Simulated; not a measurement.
**PbS (Galena): converging an optical spectrum**

Which mesh, basis and number of bands does the spectrum of PbS (Galena) need?

Program: an electronic-structure code. Level of theory: DFT, PBE, plane-wave PAW, default files, scalar-relativistic, independent-particle optical response without local fields. Results are calculated unless marked as measured.

The database entry behind the starting cell differs from later determinations by our own check (about 0.1 % short), so it need not match the best structure at ambient conditions.

## (1) Starting point

It takes space group Fm-3m (No. 225, cubic). Conventional cell: a = 5.931 Å, b = 5.931 Å, c = 5.931 Å, α = 90.00°, β = 90.00°, γ = 90.00°. Nearest to Pb lie 6 S at 2.97 Å. Nearest to S lie 6 Pb at 2.97 Å. Farther neighbours and most contacts between anions are not listed.

## (2) Ground state and bands

First the ground state: is it a metal or has it a gap?

input.yaml reads:

```yaml
crystal:
  lattice:
    - [0.0, 2.96575, 2.96575]
    - [2.96575, 0.0, 2.96575]
    - [2.96575, 2.96575, 0.0]
  atoms:
    - { symbol: Pb, position: [0.0, 0.0, 0.0] }
    - { symbol: S, position: [0.5, 0.5, 0.5] }
kpoints:
  mp_grid: { grid: [7, 7, 7] }
  band_path:
    path:
      - [[0.0, 0.0, 0.0], [0.5, 0.0, 0.5], [0.5, 0.25, 0.75], [0.375, 0.375, 0.75], [0.0, 0.0, 0.0], [0.5, 0.5, 0.5], [0.625, 0.25, 0.625], [0.5, 0.25, 0.75], [0.5, 0.5, 0.5], [0.375, 0.375, 0.75]]
      - [[0.625, 0.25, 0.625], [0.5, 0.0, 0.5]]
    npoints: 5
scf:
  occupations: { method: fermi_dirac, width: 0.05 }
  n_extra_bands: 6
hamiltonian:
  xc: pbe
  pseudopotentials: { kind: paw }
output:
  forces: true
  stress: true
  populations: true
  write_bands: true
```

Run with:

```console
$ dft run input.yaml --threads 4 --pin off --max-ram 8192MiB --backend cpu --events-out ev --progress --plain --runs-dir out
```

Log:

```text
[...]
Crystal: 2 atoms, lattice volume = 52.172 Å³
Basis set: ecut = 420 eV, 965 PW (Γ), exchange–correlation on 60×60×60 points (8 copies of the dense FFT grid, shifted against one another)
Bands: 16, of which v1, the nominal top of the filled ones, is band 10 counted from 1 (9 counted from 0)
[...]
Space group: Fm-3m (ITA 225), of the structure as read, at distance tolerance 3.7e-5 Å
k-points: 20 of 343
[...]
preconditioner: auto → none  [insulator: Δε(μ)=0.954 eV  Ē_g=17.298 eV  σ=0.050 eV  W_gap=1.00  n_scr=14 (ndim 8)  ℏωp=23.0 eV  f_vac=0.000  D(μ)=0.00/eV (n_scr^D=0)  ε∞_Penn≈2.8]
[...]
SCF 1 converged in 6 iterations: F = -12809.559453 eV  dr2 = 1.37e-10
[...]
SCF converged after 6 iterations
Free energy (F): -12809.559453 eV
[...]
Fermi energy:    8.668693 eV
[...]
```

Wall time 0.63 s (4 threads of Arm Neoverse V2, shared host); peak memory 0.32 GiB.

There is a gap, 0.36 eV on the path, so no carriers' term is needed. The cell is left with a pressure of 2.2 GPa, as it stands unrelaxed at this level.

## (3) Spectrum

With the density converged, the vertical transitions are summed over the zone.

input.yaml, the sections that differ from step 2:

```yaml
kpoints:
  mp_grid: { grid: [7, 7, 7] }
scf:
  occupations: { method: fixed }
output:
  optics:
    e_range: [0, 15]
    de: 0.05
    sigma: 0.15
    nscf_kmesh: { grid: [10, 10, 10] }
    bands: { spectra_wanted_up_to: 15 }
# crystal, hamiltonian: as in step 2
```

Log:

```text
[...]
Crystal: 2 atoms, lattice volume = 52.172 Å³
Basis set: ecut = 420 eV, 965 PW (Γ)
Bands: 14, of which v1, the nominal top of the filled ones, is band 10 counted from 1 (9 counted from 0)
[...]
k-points: 20 of 343
[...]
SCF 1 converged in 10 iterations: F = -12809.559464 eV  dr2 = 1.85e-15
[...]
SCF converged after 10 iterations
Free energy (F): -12809.559464 eV
[...]
Fermi energy:    8.192813 eV
[...]
(head of the table of spectra)
# eps_inf(xx yy zz) = 17.900952 17.900952 17.900952
# eps_inf_bands = all
# eps_inf_summed_bands(xx yy zz) = 17.808014 17.808014 17.808014
# eps_inf_completed(xx yy zz) = 17.900952 17.900952 17.900952
# k_sum = mesh_cells
# eps2_relative_error = 0.0021
# eps_inf_relative_error = 0.0037
# f_sum_n_eff(xx yy zz) = 15.263732 15.263732 15.263732 of n_electrons = 20.000000
# f_sum_n_eff_momentum_only(xx yy zz) = 12.790207 12.790207 12.790207
# n_bands = 30
# n_bands_set_by = photon_energy
# valid_up_to_ev = 22.828832
# evaluated_top_ev = 43.350000
# all_electron_strengths = true
# band_completion = completed
# lanczos_steps = 8
# wanted_up_to_ev = 15.000000
# change_inside_cells = 0.0007 (estimated)
```

Run time: 5 s. Hardware: 4 threads; peak memory 0.57 GiB; 18 s of CPU time.

The Im ε, any direction by photon energy; read off at these points:

photon energy (eV), Im ε, any direction and a bar:
```
      0.0        0.0 
      0.5        1.3 #
      1.0        2.8 ##
      1.5        5.5 #####
      2.0       11.0 #########
      2.5       22.5 ##################
      3.0       36.8 ##############################
      3.5       19.6 ################
      4.0       12.6 ##########
      4.5        8.3 #######
      5.0        5.4 ####
      5.5        4.0 ###
      6.0        3.0 ##
      6.5        2.6 ##
      7.0        3.2 ###
      7.5        2.8 ##
      8.0        2.5 ##
      8.5        4.1 ###
      9.0        2.8 ##
      9.5        2.8 ##
     10.0        2.4 ##
     10.5        2.0 ##
     11.0        1.8 #
     11.5        1.7 #
     12.0        1.5 #
     12.5        1.2 #
     13.0        0.9 #
     13.5        0.6 
     14.0        0.5 
     14.5        0.4 
     15.0        0.4
```

The Im ε, any direction has its highest peak at 3 eV. 

## (4) K-mesh of the sum at mesh points

A plain sum over mesh points converges slowly, because sharp features of the joint density of states are sampled at few places.

Changes to input.yaml since step 3:

```diff
@@ -20,3 +20,4 @@
     sigma: 0.15
-    nscf_kmesh: { grid: [10, 10, 10] }
+    nscf_kmesh: { grid: [4, 4, 4] }
+    kdotp_interpolation: "off"
     bands: { spectra_wanted_up_to: 15 }
```

The other runs of the series differ from it in this setting alone.

| k-mesh of the sum at mesh points | electronic dielectric constant ε∞, mean over x, y and z (by symmetry where fewer were run) | against the last (%) | curve against the last (%) | time | memory (GiB) |
| --- | --- | --- | --- | --- | --- |
| 4×4×4 | 88.22 | +399.95 | 93.4 | 1.3 s | 0.3 |
| 5×5×5 | 14.33 | -18.80 | 49.1 | 1.4 s | 0.3 |
| 7×7×7 | 16.11 | -8.69 | 47.8 | 1.8 s | 0.32 |
| 10×10×10 | 21.09 | +19.52 | 32.1 | 2.6 s | 0.36 |
| 13×13×13 | 17.31 | -1.93 | 20.7 | 3.8 s | 0.42 |
| 17×17×17 | 17.65 | +0.00 | 0.0 | 6.3 s | 0.54 |

The curve's departure is the area between Im ε of a run and of the last, over the area under the last, as far as both reach. Times are for 4 threads of Arm Neoverse V2, shared host.

The Im ε has structure finer than the step of the table below, so its rows give means over 0.5 eV, whole bins alone (the curve runs from 0 to 15 eV). Peaks (eV: height): 4×4×4 0.35: 128, 2.00: 68.4, 3.25: 85.1, 4.35: 20.5; 10×10×10 0.35: 8.22, 1.30: 8.09, 2.75: 47.1, 3.90: 30.5; 17×17×17 2.90: 39.1.

The runs together. Im ε against photon energy; means over each step:

| photon energy (eV) | 4×4×4 | 10×10×10 | 17×17×17 |
| --- | --- | --- | --- |
| 0.5 | 57.6 | 3.69 | 0.591 |
| 1.0 | 0.00939 | 1.31 | 2.84 |
| 1.5 | 0.921 | 5.38 | 6.20 |
| 2.0 | 50.9 | 11.2 | 11.4 |
| 2.5 | 7.58 | 26.2 | 21.5 |
| 3.0 | 24.2 | 32.5 | 35.7 |
| 3.5 | 31.1 | 14.8 | 20.5 |
| 4.0 | 10.4 | 20.7 | 12.2 |
| 4.5 | 9.61 | 5.27 | 8.95 |
| 5.0 | 2.97 | 5.17 | 4.86 |
| 5.5 | 5.24 | 4.32 | 4.51 |
| 6.0 | 3.46 | 3.24 | 2.79 |
| 6.5 | 1.73 | 2.64 | 2.81 |
| 7.0 | 1.63 | 3.18 | 3.22 |
| 7.5 | 3.97 | 2.95 | 2.93 |
| 8.0 | 3.23 | 2.38 | 2.48 |
| 8.5 | 3.34 | 3.91 | 3.72 |
| 9.0 | 4.16 | 2.85 | 2.95 |
| 9.5 | 1.54 | 2.84 | 2.75 |
| 10.0 | 3.53 | 2.13 | 2.30 |
| 10.5 | 1.91 | 2.32 | 2.12 |
| 11.0 | 1.26 | 1.84 | 1.85 |
| 11.5 | 0.553 | 1.38 | 1.66 |
| 12.0 | 1.70 | 1.70 | 1.45 |
| 12.5 | 1.83 | 1.22 | 1.28 |
| 13.0 | 0.779 | 0.855 | 0.886 |
| 13.5 | 0.845 | 0.632 | 0.584 |
| 14.0 | 0.467 | 0.440 | 0.530 |
| 14.5 | 0.554 | 0.508 | 0.425 |

The last two runs still differ by 1.9 %, so the k-mesh of the sum at mesh points isn't converged to 1 % within this series. The curve still moves by 21 % between the last two runs.

## (5) K-mesh with k·p interpolation

Interpolation inside the mesh's cells should converge on much coarser meshes.

Changes to input.yaml since step 4:

```diff
@@ -21,3 +21,2 @@
     nscf_kmesh: { grid: [4, 4, 4] }
-    kdotp_interpolation: "off"
     bands: { spectra_wanted_up_to: 15 }
```

The other runs of the series differ from it in this setting alone.

| k-mesh with k·p interpolation | electronic dielectric constant ε∞, mean over x, y and z (by symmetry where fewer were run) | against the last (%) | main peak (eV) | curve against the last (%) | time | memory (GiB) |
| --- | --- | --- | --- | --- | --- | --- |
| 4×4×4 | 17.91 | +0.02 | 3.02 | 0.1 | 2.8 s | 0.42 |
| 6×6×6 | 17.9 | -0.06 | 3.02 | 0.3 | 2.6 s | 0.45 |
| 8×8×8 | 17.91 | +0.00 | 3.02 | 0.1 | 4 s | 0.5 |
| 10×10×10 | 17.9 | -0.03 | 3.02 | 0.1 | 5 s | 0.57 |
| 14×14×14 | 17.91 | +0.00 | 3.02 | 0.0 | 8.8 s | 0.76 |

Times are for 4 threads of Arm Neoverse V2, shared host.

The runs together. Im ε against photon energy; read off at these points:

| photon energy (eV) | 4×4×4 | 8×8×8 | 14×14×14 |
| --- | --- | --- | --- |
| 0.0 | 0 | 0 | 0 |
| 0.5 | 1.28 | 1.28 | 1.26 |
| 1.0 | 2.76 | 2.76 | 2.77 |
| 1.5 | 5.52 | 5.53 | 5.54 |
| 2.0 | 11.0 | 11.0 | 11.0 |
| 2.5 | 22.5 | 22.5 | 22.6 |
| 3.0 | 36.8 | 36.8 | 36.8 |
| 3.5 | 19.6 | 19.5 | 19.5 |
| 4.0 | 12.6 | 12.6 | 12.6 |
| 4.5 | 8.32 | 8.32 | 8.30 |
| 5.0 | 5.39 | 5.38 | 5.37 |
| 5.5 | 4.03 | 4.03 | 4.02 |
| 6.0 | 3.05 | 3.04 | 3.04 |
| 6.5 | 2.65 | 2.64 | 2.64 |
| 7.0 | 3.24 | 3.23 | 3.23 |
| 7.5 | 2.79 | 2.79 | 2.79 |
| 8.0 | 2.50 | 2.49 | 2.50 |
| 8.5 | 4.11 | 4.11 | 4.11 |
| 9.0 | 2.78 | 2.78 | 2.77 |
| 9.5 | 2.79 | 2.79 | 2.79 |
| 10.0 | 2.38 | 2.38 | 2.38 |
| 10.5 | 2.05 | 2.05 | 2.05 |
| 11.0 | 1.83 | 1.83 | 1.84 |
| 11.5 | 1.68 | 1.68 | 1.68 |
| 12.0 | 1.49 | 1.48 | 1.48 |
| 12.5 | 1.22 | 1.22 | 1.22 |
| 13.0 | 0.863 | 0.861 | 0.861 |
| 13.5 | 0.583 | 0.583 | 0.583 |
| 14.0 | 0.517 | 0.517 | 0.516 |
| 14.5 | 0.432 | 0.432 | 0.432 |
| 15.0 | 0.387 | 0.387 | 0.387 |

Even the cheapest run, 4×4×4, lies within 1 % of the last. The whole curve is within 5 % from 4×4×4 on.

## (6) Number of bands

Each empty band adds transitions at higher energy and a little to the static response.

Changes to input.yaml since step 5:

```diff
@@ -20,3 +20,3 @@
     sigma: 0.15
-    nscf_kmesh: { grid: [4, 4, 4] }
-    bands: { spectra_wanted_up_to: 15 }
+    nscf_kmesh: { grid: [10, 10, 10] }
+    bands: { spectra_wanted_up_to: 6 }
```

The other runs of the series differ from it in this setting alone.

| number of bands | ε∞ from the summed bands alone | against the last (%) | main peak (eV) | time | memory (GiB) |
| --- | --- | --- | --- | --- | --- |
| 18 bands | 17.69 | -1.13 | 3.02 | 3.6 s | 0.47 |
| 23 bands | 17.75 | -0.80 | 3.02 | 4.2 s | 0.53 |
| 30 bands | 17.81 | -0.45 | 3.02 | 5 s | 0.57 |
| 44 bands | 17.86 | -0.15 | 3.02 | 5.9 s | 0.66 |
| 65 bands | 17.89 | +0.00 | 3.02 | 8 s | 0.76 |

Times are for 4 threads of Arm Neoverse V2, shared host.

The runs together. The Im ε, 18 bands = 30 bands = 65 bands by photon energy; read off at these points:

| photon energy (eV) | Im ε, 18 bands = 30 bands = 65 bands |
| --- | --- |
| 0.0 | 0 |
| 0.2 | 0.0665 |
| 0.4 | 0.800 |
| 0.6 | 1.56 |
| 0.8 | 2.07 |
| 1.0 | 2.77 |
| 1.2 | 3.67 |
| 1.4 | 4.83 |
| 1.6 | 6.44 |
| 1.8 | 8.86 |
| 2.0 | 11.0 |
| 2.2 | 14.5 |
| 2.4 | 19.6 |
| 2.6 | 25.6 |
| 2.8 | 32.2 |
| 3.0 | 36.8 |
| 3.2 | 32.8 |
| 3.4 | 23.1 |
| 3.6 | 16.9 |
| 3.8 | 14.0 |
| 4.0 | 12.6 |
| 4.2 | 11.1 |
| 4.4 | 9.16 |
| 4.6 | 7.58 |
| 4.8 | 6.35 |
| 5.0 | 5.38 |
| 5.2 | 4.66 |
| 5.4 | 4.18 |
| 5.6 | 3.89 |
| 5.8 | 3.42 |
| 6.0 | 3.04 |
| 6.2 | 2.80 |

From 23 bands on, the result stays within 1 % of the last run, at 53 % of its time. With the program's estimate for the higher bands added, the runs give 17.90 to 17.91, so the estimate removes most of this error.

## (7) Basis size

The basis has to describe filled and empty states alike.

Changes to input.yaml since step 6:

```diff
@@ -15,2 +15,4 @@
   pseudopotentials: { kind: paw }
+basis:
+  ecutwfc: 230.0
 output:
@@ -21,2 +23,2 @@
     nscf_kmesh: { grid: [10, 10, 10] }
-    bands: { spectra_wanted_up_to: 6 }
+    bands: { spectra_wanted_up_to: 15 }
```

The other runs of the series differ from it in this setting alone.

| basis size | electronic dielectric constant ε∞, mean over x, y and z (by symmetry where fewer were run) | against the last (%) | main peak (eV) | curve against the last (%) | time | memory (GiB) |
| --- | --- | --- | --- | --- | --- | --- |
| 230 eV | 16.4 | -8.40 | 3.12 | 10.2 | 2.9 s | 0.51 |
| 290 eV | 17.72 | -1.01 | 3.03 | 1.1 | 3.3 s | 0.52 |
| 360 eV | 17.9 | +0.01 | 3.02 | 0.0 | 4.2 s | 0.55 |
| 420 eV | 17.9 | +0.01 | 3.02 | 0.0 | 5 s | 0.57 |
| 520 eV | 17.9 | +0.00 | 3.02 | 0.0 | 6.4 s | 0.6 |
| 670 eV | 17.9 | +0.00 | 3.02 | 0.0 | 8.5 s | 0.65 |

Times are for 4 threads of Arm Neoverse V2, shared host.

From 360 eV on, the result stays within 1 % of the last run, at 50 % of its time. The whole curve is within 5 % from 290 eV on.

## (8) Outcome

| Quantity | Value |
| --- | --- |
| k-mesh of the sum at mesh points | not converged (17.65, 6.3 s) |
| k-mesh with k·p interpolation | 4×4×4 (17.91, 2.8 s) |
| number of bands | 23 bands (17.75, 4.2 s) |
| basis size | 360 eV (17.90, 4.2 s) |

Settings that hold the static response within 1 %: basis size: 360 eV; number of bands (summed bands alone): 23 bands; k-mesh with k·p interpolation: 4×4×4. Not converged here: k-mesh of the sum at mesh points. The static response is most sensitive to the k-mesh of the sum at mesh points, where the cheapest run is off by 400.0 %. For the whole curve within 5 %: k-mesh with k·p interpolation: 4×4×4; basis size: 290 eV. Converging each setting alone doesn't prove that they hold together. Convergence concerns the numerics only. Excitons and phonon-assisted transitions are missing, and so are local fields; PBE gaps are as a rule too small, which pulls the onset down and ε∞ up, while the missing spin-orbit coupling works the other way with such heavy atoms. In the base run ε includes the program's bounded estimate of what the bands above those summed add. Spin-orbit coupling is left out although heavy atoms are present.

[Logs are printed without paths, hosts, clocks, repeated set-up lines and the standing remarks that a program may print on its own settings, such as how far it seeks lower states.]

[Hosts, paths, dates, database ids (printed as entryN), source tags and the programs' standing remarks are cut or masked in the printed files.]
